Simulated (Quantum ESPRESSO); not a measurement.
Consider Cu2S (Fm-3m).

```
CELL_PARAMETERS angstrom
0.00000 2.77648 2.77648
2.77648 0.00000 2.77648
2.77648 2.77648 0.00000
ATOMIC_POSITIONS crystal
Cu 0.25000 0.25000 0.25000
Cu 0.75000 0.75000 0.75000
S 0.00000 0.00000 0.00000
```

Absorber: atom 1, with 4 S at 2.40 Å (tetrahedral, site symmetry -43m). Method: Quantum ESPRESSO XSpectra, LDA, excited-electron core hole (neutral cell), 12-atom cell with 5.6 Å between holes, 4×4×4 k points, dipole transitions, Lorentzian half width 0.78 eV up to 4 eV, rising linearly to 1.75 eV at 25 eV (not a setting of the program: the run's 0.4 eV curve was folded afterwards with a further Lorentzian).

What does the Cu K edge look like?

Main maxima up to 30 eV above the zero (height): 3.2 eV (1.10), 7.0 eV (0.99), 12.6 eV (1.30), 20.7 eV (1.08) and 25.0 eV (1.14). A K edge sees empty p states on the absorber. The total-energy difference is 8996.28 eV. One term is added: -29.79 eV, since the hole is spin-paired here and a spin-polarised one costs that much less in the free atom (computed apart). The photon energy is then 8966.49 eV. The tabulated edge of the element is 8979 eV. The functional leaves an error in such absolute values: in the free atom LDA prices this hole 18.3 eV below PBE (computed apart), and PBE is itself good to a few eV.

The Cu K spectrum (energy from the energy zero of the input (xe0, at the border of filled and empty states); intensity scaled to a mean of 1 over the first 20 eV; folded afterwards to Lorentzian half width 0.78 eV up to 4 eV, rising linearly to 1.75 eV at 25 eV; the points at xe0, where the cut of filled states can leave a spike, are interpolated):

| E (eV) | intensity |
| --- | --- |
| -2.0 | 0.10 |
| -1.5 | 0.12 |
| -1.0 | 0.15 |
| -0.5 | 0.20 |
| 0.0 | 0.28 |
| 0.5 | 0.39 |
| 1.0 | 0.51 |
| 1.5 | 0.60 |
| 2.0 | 0.68 |
| 2.5 | 0.85 |
| 3.0 | 1.07 |
| 3.5 | 1.07 |
| 4.0 | 0.94 |
| 4.5 | 0.85 |
| 5.0 | 0.83 |
| 5.5 | 0.83 |
| 6.0 | 0.89 |
| 6.5 | 0.96 |
| 7.0 | 0.99 |
| 7.5 | 0.97 |
| 8.0 | 0.97 |
| 8.5 | 1.01 |
| 9.0 | 1.08 |
| 9.5 | 1.15 |
| 10.0 | 1.20 |
| 10.5 | 1.24 |
| 11.0 | 1.26 |
| 11.5 | 1.27 |
| 12.0 | 1.29 |
| 12.5 | 1.30 |
| 13.0 | 1.30 |
| 13.5 | 1.29 |
| 14.0 | 1.26 |
| 14.5 | 1.24 |
| 15.0 | 1.20 |
| 15.5 | 1.14 |
| 16.0 | 1.06 |
| 16.5 | 1.00 |
| 17.0 | 0.96 |
| 17.5 | 0.94 |
| 18.0 | 0.92 |
| 18.5 | 0.92 |
| 19.0 | 0.95 |
| 19.5 | 1.00 |
| 20.0 | 1.05 |
| 20.5 | 1.07 |
| 21.0 | 1.07 |
| 21.5 | 1.05 |
| 22.0 | 1.04 |
| 22.5 | 1.05 |
| 23.0 | 1.06 |
| 23.5 | 1.08 |
| 24.0 | 1.10 |
| 24.5 | 1.13 |
| 25.0 | 1.14 |
| 25.5 | 1.12 |
| 26.0 | 1.09 |
| 26.5 | 1.06 |
| 27.0 | 1.04 |
| 27.5 | 1.02 |
| 28.0 | 1.00 |
| 28.5 | 0.97 |
| 29.0 | 0.95 |
| 29.5 | 0.95 |
| 30.0 | 0.95 |
| 30.5 | 0.95 |
| 31.0 | 0.95 |
| 31.5 | 0.93 |
| 32.0 | 0.91 |

The unit cell's mesh shows no gap over 0.35 eV. That is right for a metallic compound; for a small-gap or correlated insulator it would be the fault of the functional or of the assumed magnetic order, and the hole would be screened too well. The holes are only 5.6 Å apart, so the shape is probably not converged with cell size; no larger cell was run here. The structure is a computed Materials Project entry and may be a hypothetical form.

Wall times of the underlying runs (LDA, Cu2S, cutoff 61 Ry), all on 4 MPI ranks of Arm Neoverse V1, shared host:

| program | run | atoms | k-mesh | core hole | wall time |
| --- | --- | --- | --- | --- | --- |
| Quantum ESPRESSO's pw.x | SCF | 3 | 8×8×8 | – | 8.9 s |
| Quantum ESPRESSO's pw.x | SCF | 12 | 5×5×5 | XCH | 69 s |
| Quantum ESPRESSO's xspectra.x | absorption spectrum | 12 | 4×4×4 | XCH | 99 s |

Each time is that of one step. Some steps read the files of earlier runs, which need not all be listed here.

[Banner, clock and machine lines of the logs are left out without a mark of their own.]

[Logs are printed without paths, hosts, clocks, repeated set-up lines and the standing remarks that a program may print on its own settings, such as how far it seeks lower states.]

[Hosts, paths, dates, database ids (printed as entryN), source tags and the programs' standing remarks are cut or masked in the printed files.]

[Lists of maxima count a maximum above −3 eV only where it reaches 4 % of the highest in the window and stands out from its surroundings by 2 % of it (1.5 % where it reaches 55 %); shoulders and weaker maxima are passed over, and of the rest the first, up to two pre-edge ones and the few strongest are named.]

[This study's Quantum ESPRESSO runs used version 7.5.]
